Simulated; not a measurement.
# Band gap of Te2Mo (layers cut from the bulk crystal) from density functionals to GW

Aim: the gap of Te2Mo (layers cut from the bulk crystal) at several levels of theory on one structure, with the time that each takes.

Program: an electronic-structure code. Level of theory: density functionals, hybrids and G0W0, plane waves, PAW. Results are calculated unless marked as measured.

Report form: the programs' logs are mostly left out.

In doubt: masses and optical values from hybrid runs of this build are listed as unsure (step 7), which bears on the screening that GW takes from such a start.

### 1. Set-up

The cell holds 3 atoms: 2 Te and 1 Mo. Its edges and angles: a = 3.444 Å, b = 3.444 Å, c = 30.500 Å, α = 90.0°, β = 90.0°, γ = 120.0°. It derives from Te2Mo. Vacuum lies along c.

The structure was relaxed with PBEsol-D3(BJ). At the settings of the band run the largest force is still 0.09 eV/Å. The runs that relaxed it are not among those shown. Spin-orbit coupling is left out unless a step names it. The default PAW set here is soft_2. Its files were made with PBE. The Coulomb interaction is cut off across the vacuum.

### 2. PBEsol on the 6×6×1 mesh

Levels along a band path and on the mesh show where this functional puts the band edges.

This step: DFT, PBEsol, plane waves, PAW.

input.yaml

```yaml
crystal:
  lattice:
    - [3.4442427173, 0.0, 0.0]
    - [-1.7221213586, 2.98280169, 0.0]
    - [0.0, 0.0, 30.5]
  atoms:
    - { symbol: Te, position: [0.3333333333, 0.6666666667, 0.4404695171] }
    - { symbol: Mo, position: [0.6666666667, 0.3333333333, 0.5] }
    - { symbol: Te, position: [0.3333333333, 0.6666666667, 0.5595304829] }
  periodic: [true, true, false]
kpoints:
  mp_grid: { grid: [6, 6, 1] }
  band_path:
    path:
      - [0, 0, 0]
      - [0.5, 0, 0]
      - [0.3333333333333, 0.3333333333333, 0]
      - [0, 0, 0]
    npoints: 6
hamiltonian:
  xc: pbesol
scf:
  occupations: { method: fermi_dirac, width: 0.02 }
  n_extra_bands: 5
output:
  eigenvalues: true
  forces: true
  stress: true
```

The run is started by

```
dft run input.yaml --threads 32 --pin off --max-ram 129024MiB --backend cuda --events-out ev --progress --plain --runs-dir out --devices 1 --max-vram 157GiB  # rebuilt from the run's record
```

Elapsed: 1.6 s, on 1 × NVIDIA GB200 with 32 threads of Arm Neoverse V2, shared host; peak memory 1.2 GiB; 4 s of CPU time.

This step gave:

```yaml
filled_bands: 23
gap: 1.271 eV
valence_top_at: K
conduction_bottom_at: k = (0.167, 0.167, 0.000)
least_direct_gap: 1.320 eV
cell_height: 30.50 Å
thickness_between_outer_atoms: 3.631 Å
ionisation_potential_top_face: 4.885 eV
electron_affinity_top_face: 3.614 eV
```

Over mesh and path the gap is 1.271 eV, from k = (0.333, 0.333, 0.000) to k = (0.167, 0.167, 0.000). The least direct gap found is 1.320 eV, at k = (0.333, 0.333, 0.000).

### 3. PBEsol+SOC on the 6×6×1 mesh

This run has two-component orbitals with spin-orbit coupling.

This step: DFT, PBEsol with spin-orbit coupling, plane waves, PAW.

input.yaml, the sections that differ from step 2:

```yaml
kpoints:
  mp_grid: { grid: [6, 6, 1] }
  band_path:
    path:
      - [0.0, 0.0, 0.0]
      - [0.5, 0.0, 0.0]
      - [0.3333333333, 0.3333333333, 0.0]
      - [0.1666666667, 0.1666666667, 0.0]
    npoints: 1
scf:
  occupations: { method: fermi_dirac, width: 0.02 }
  n_extra_bands: 10
magnetization:
  noncollinear: true
  spin_orbit: true
# crystal, hamiltonian, output: as in step 2
```

Elapsed: 1.7 s, on 1 × NVIDIA GB200 with 32 threads; peak memory 1.3 GiB.

Numbers from this step:

- gap: 1.119 eV
- valence top at: K
- conduction bottom at: k = (0.167, 0.167, 0.000)
- least direct gap: 1.183 eV
- cell height: 30.50 Å
- thickness between outer atoms: 3.631 Å
- ionisation potential (top face): 4.756 eV
- electron affinity (top face): 3.637 eV

Over mesh and listed points the gap is 1.119 eV, from k = (0.333, 0.333, 0.000) to k = (0.167, 0.167, 0.000). The least direct gap found is 1.183 eV, at k = (0.333, 0.333, 0.000). PBEsol+SOC against PBEsol: 1.119 − 1.271 = −0.152 eV, with the same mesh, set of files (read in its fully relativistic form for the spin-orbit run) and cutoff, and both edges at the same k points. The spin-orbit run sees mesh and listed points alone, so its gap is an upper bound: the coupling can move an edge off these points, the more so as this crystal has no centre of inversion, and the change over the zone, its sign included where it is small, is not known.

### 4. r2SCAN on the 6×6×1 mesh

r2SCAN is a meta-GGA: it depends on the kinetic-energy density as well as on the density and its gradient.

This step: DFT, r2SCAN, plane waves, PAW.

input.yaml, as its differences from that of step 3:

```diff
@@ -20,9 +20,6 @@
 hamiltonian:
-  xc: pbesol
+  xc: r2scan
 scf:
-  occupations: { method: fermi_dirac, width: 0.02 }
-  n_extra_bands: 10
-magnetization:
-  noncollinear: true
-  spin_orbit: true
+  occupations: { method: fixed }
+  n_extra_bands: 5
 output:
```

Wall time 1.7 s (1 × NVIDIA GB200 with 32 threads); peak memory 1.5 GiB.

This step gave:

- gap: 1.385 eV
- valence top at: K
- conduction bottom at: k = (0.167, 0.167, 0.000)
- least direct gap: 1.410 eV
- ionisation potential (top face): 4.940 eV
- electron affinity (top face): 3.556 eV

Over mesh and listed points the gap is 1.385 eV, from k = (0.333, 0.333, 0.000) to k = (0.167, 0.167, 0.000). The least direct gap found is 1.410 eV, at k = (0.333, 0.333, 0.000). r2SCAN against PBEsol: 1.385 − 1.271 = +0.114 eV. The runs also differ in plane-wave cutoff (420 eV and 500 eV), so how much of this comes from the functional alone is not known.

### 5. HSE06 on the 6×6×1 mesh

HSE06 mixes in a quarter of exact exchange at short range.

This step: DFT, HSE06, plane waves, PAW.

input.yaml, as its differences from that of step 4:

```diff
@@ -20,3 +20,3 @@
 hamiltonian:
-  xc: r2scan
+  xc: hse06
 scf:
@@ -26,3 +26 @@
   eigenvalues: true
-  forces: true
-  stress: true
```

Elapsed: 4.5 s, on 1 × NVIDIA GB200 with 32 threads; peak memory 1.8 GiB.

This step gave:

```yaml
gap: 1.729 eV
valence_top_at: K
conduction_bottom_at: k = (0.167, 0.167, 0.000)
least_direct_gap: 1.800 eV
ionisation_potential_top_face: 5.139 eV
electron_affinity_top_face: 3.410 eV
exact_exchange_fraction: 0.25
```

Over mesh and listed points the gap is 1.729 eV, from k = (0.333, 0.333, 0.000) to k = (0.167, 0.167, 0.000). The least direct gap found is 1.800 eV, at k = (0.333, 0.333, 0.000). HSE06 against PBEsol: 1.729 − 1.271 = +0.458 eV, with the same mesh, files and cutoff, and both edges at the same k points.

### 6. G0W0@PBEsol, 9×9×1 mesh, 711 empty bands, screening to 100 eV

G0W0 replaces the xc potential by a self-energy built once from the orbitals of the start. Levels are corrected in the window of bands that the input names, at points of the mesh.

This step: G0W0 on PBEsol, plane waves, PAW.

input.yaml

```yaml
crystal:
  lattice:
    - [3.4442427173, 0.0, 0.0]
    - [-1.7221213586, 2.98280169, 0.0]
    - [0.0, 0.0, 30.5]
  atoms:
    - { symbol: Te, position: [0.3333333333, 0.6666666667, 0.4404695171] }
    - { symbol: Mo, position: [0.6666666667, 0.3333333333, 0.5] }
    - { symbol: Te, position: [0.3333333333, 0.6666666667, 0.5595304829] }
  periodic: [true, true, false]
kpoints:
  mp_grid: { grid: [9, 9, 1] }
hamiltonian:
  xc: pbesol
scf:
  occupations: { method: fixed }
  convergence: { dr2_threshold: 1.0e-10 }
gw:
  n_empty_bands: 711
  ecut_chi: 100.0
  qp_bands: [v2, c2]
  qp_kpoints: band_edges
  screening: { model: contour_deformation }
```

Wall time 32 s (1 × NVIDIA GB200 with 32 threads); peak memory 3.5 GiB.

This step gave:

* bands summed: 734
* plane waves in the screening matrix: 703
* G0W0 gap over the corrected points: 1.756 eV
* k of the valence top: 0.3333, 0.3333, 0
* k of the conduction bottom: 0.1111, 0.2222, 0
* starting gap on the mesh: 1.310 eV
* Z at the valence top: 0.6982
* Z at the conduction bottom: 0.7121
* least direct G0W0 gap over the corrected points: 1.886 eV

Over 10 of 12 irreducible mesh points the G0W0 gap is 1.756 eV, from k = (0.333, 0.333, 0.000) to k = (0.111, 0.222, 0.000). The PBEsol gap of this run on the mesh is 1.310 eV. The two states that bound the G0W0 gap lie that far apart at the start, so the correction of the gap is 1.756 − 1.310 = +0.446 eV.

### 7. G0W0@HSE06, 9×9×1 mesh, 330 empty bands, screening to 60 eV

This step: G0W0 on HSE06, plane waves, PAW.

input.yaml, as its differences from that of step 6:

```diff
@@ -13,9 +13,8 @@
 hamiltonian:
-  xc: pbesol
+  xc: hse06
 scf:
   occupations: { method: fixed }
-  convergence: { dr2_threshold: 1.0e-10 }
 gw:
-  n_empty_bands: 711
-  ecut_chi: 100.0
+  n_empty_bands: 330
+  ecut_chi: 60
   qp_bands: [v2, c2]
```

Elapsed: 29 s, on 1 × NVIDIA GB200 with 32 threads; peak memory 2.6 GiB.

This step gave:

| Quantity | Value |
| --- | --- |
| bands summed | 353 |
| plane waves in the screening matrix | 327 |
| G0W0 gap over the corrected points | 1.999 eV |
| k of the valence top | 0.3333, 0.3333, 0 |
| k of the conduction bottom | 0.1111, 0.2222, 0 |
| starting gap on the mesh | 1.772 eV |
| Z at the valence top | 0.7357 |
| Z at the conduction bottom | 0.7485 |
| least direct G0W0 gap over the corrected points | 2.114 eV |

Over 11 of 12 irreducible mesh points the G0W0 gap is 1.999 eV, from k = (0.333, 0.333, 0.000) to k = (0.111, 0.222, 0.000). The HSE06 gap of this run on the mesh is 1.772 eV. Other states bound it: the two that bound the G0W0 gap lie 1.774 eV apart in HSE06, so state for state the correction is 1.999 − 1.774 = +0.225 eV, while gap against gap it is 1.999 − 1.772 = +0.227 eV. G0W0@HSE06 against G0W0@PBEsol with 734 bands: 1.999 − 1.756 = +0.243 eV. The runs also differ in empty bands (711 and 330) and screening cutoff (eV) (100.0 and 60), so how much of this comes from the start alone is not known.

### 8. Gap and time by level

Each gap is the least one over the points named; times are wall times on shared hosts, not benchmarks. A G0W0 time includes the run's own self-consistent start. Runs with listed points see these and the mesh alone, so an edge that moves elsewhere is missed. Rows marked * are further runs, not shown as steps, whose inputs differ from the G0W0 step on the same start in the columns given; solver thresholds can differ too.

| level | mesh | files, cutoff | bands summed, screening | points | gap (eV) | valence top | conduction bottom | least direct gap (eV) | time |
| --- | --- | --- | --- | --- | --- | --- | --- | --- | --- |
| PBEsol | 6×6×1 | soft_2 PAW, 420 eV | - | mesh and path | 1.271 | (0.333, 0.333, 0.000) | (0.167, 0.167, 0.000) | 1.320 | 1.6 s |
| PBEsol+SOC | 6×6×1 | soft_2 PAW, 420 eV | - | mesh and listed points | 1.119 | (0.333, 0.333, 0.000) | (0.167, 0.167, 0.000) | 1.183 | 1.7 s |
| r2SCAN | 6×6×1 | soft_2 PAW, 500 eV | - | mesh and listed points | 1.385 | (0.333, 0.333, 0.000) | (0.167, 0.167, 0.000) | 1.410 | 1.7 s |
| HSE06 | 6×6×1 | soft_2 PAW, 420 eV | - | mesh and listed points | 1.729 | (0.333, 0.333, 0.000) | (0.167, 0.167, 0.000) | 1.800 | 4.5 s |
| G0W0@PBEsol* | 9×9×1 | soft_2 PAW, 420 eV | 313, 55 eV | 10 of 12 irreducible mesh points | 1.741 | (0.333, 0.333, 0.000) | (0.111, 0.222, 0.000) | 1.888 | 8.1 s |
| G0W0@PBEsol | 9×9×1 | soft_2 PAW, 420 eV | 734, 100 eV | 10 of 12 irreducible mesh points | 1.756 | (0.333, 0.333, 0.000) | (0.111, 0.222, 0.000) | 1.886 | 32 s |
| G0W0@HSE06 | 9×9×1 | soft_2 PAW, 420 eV | 353, 60 eV | 11 of 12 irreducible mesh points | 1.999 | (0.333, 0.333, 0.000) | (0.111, 0.222, 0.000) | 2.114 | 29 s |

### 9. What came out

```yaml
pbesol_over_mesh_and_path: 1.271 eV
pbesol_soc_over_mesh_and_listed_points: 1.119 eV
r2scan_over_mesh_and_listed_points: 1.385 eV
hse06_over_mesh_and_listed_points: 1.729 eV
g0w0_pbesol_734_bands_9x9x1_over_10_of_12_irreducible_mesh_points: 1.756 eV
g0w0_hse06_over_11_of_12_irreducible_mesh_points: 1.999 eV
known_limits: finite bands, screening cutoff and k mesh; no spin-orbit coupling in G0W0
```

**Reading.** The rows run from 1.119 eV (PBEsol+SOC) to 1.999 eV (G0W0@HSE06). They differ in mesh, plane-wave cutoff, bands and screening cutoff of G0W0 and the points over which the gap was sought as well as in level, so only pairs that share these are like for like. PBEsol+SOC against PBEsol: 1.119 − 1.271 = −0.152 eV, with the same mesh, set of files (read in its fully relativistic form for the spin-orbit run) and cutoff, and both edges at the same k points. The spin-orbit run sees mesh and listed points alone, so its gap is an upper bound: the coupling can move an edge off these points, the more so as this crystal has no centre of inversion, and the change over the zone, its sign included where it is small, is not known. HSE06 against PBEsol: 1.729 − 1.271 = +0.458 eV, with the same mesh, files and cutoff, and both edges at the same k points. G0W0@PBEsol (734 bands, 9×9×1) moves the gap of its own start on the mesh by 1.756 − 1.310 = +0.446 eV, between the same two levels. Over mesh and path, PBEsol puts the conduction bottom at k = (0.167, 0.167, 0.000), where no G0W0 correction was computed. The G0W0 gap over the whole zone is therefore not known from this run; at its settings it can only be equal to or under the 1.756 eV found, and no correction is carried over from another point. For the start itself the gap is 1.271 eV over mesh and path and 1.310 eV on the mesh of the G0W0 run, in runs that differ in mesh (6×6×1 and 9×9×1). G0W0@HSE06 moves the gap of its own start on the mesh by 1.999 − 1.772 = +0.227 eV, with other states at the edges (they lie 1.774 eV apart at the start). Over mesh and listed points, HSE06 puts the conduction bottom at k = (0.167, 0.167, 0.000), where no G0W0 correction was computed. The G0W0 gap over the whole zone is therefore not known from this run; at its settings it can only be equal to or under the 1.999 eV found, and no correction is carried over from another point. For the start itself the gap is 1.729 eV over mesh and listed points and 1.772 eV on the mesh of the G0W0 run, in runs that differ in mesh (6×6×1 and 9×9×1). What spin-orbit coupling does to the G0W0 levels was not computed, so no sum with the G0W0 gap is formed. For G0W0@PBEsol: from 313 bands and 55 eV to 734 bands and 100 eV the gap moves by 1.756 − 1.741 = +0.015 eV; bands and screening cutoff rise together, so their parts are not told apart. Two runs can't test a law of convergence, so the limit is not known. The other G0W0 rows are shown at one basis each (353 bands), so their distance from the limit is not known here. The G0W0 runs are scalar-relativistic. No pair of G0W0 runs that differ in the mesh alone is shown (9×9×1 is a supercell whose nearest images lie 31 Å apart), so the error from the mesh is not known here. G0W0 is shown with one set of atomic data (soft_2 PAW), so the error from the files is not known here.

[Paths, hosts, dates, memory and timing lines, banners, echoed tables and standing remarks are left out of the program output.]

[Logs are printed without paths, hosts, clocks, repeated set-up lines and the standing remarks that a program may print on its own settings, such as how far it seeks lower states.]

[Runs of the session that timed out or met a known fault of the program may be left out.]

[Cells called generated may have been cut or substituted from an entry of the Crystallography Open Database or the Materials Project.]

[Hosts, paths, dates, database ids (printed as entryN), source tags and the programs' standing remarks are cut or masked in the printed files.]
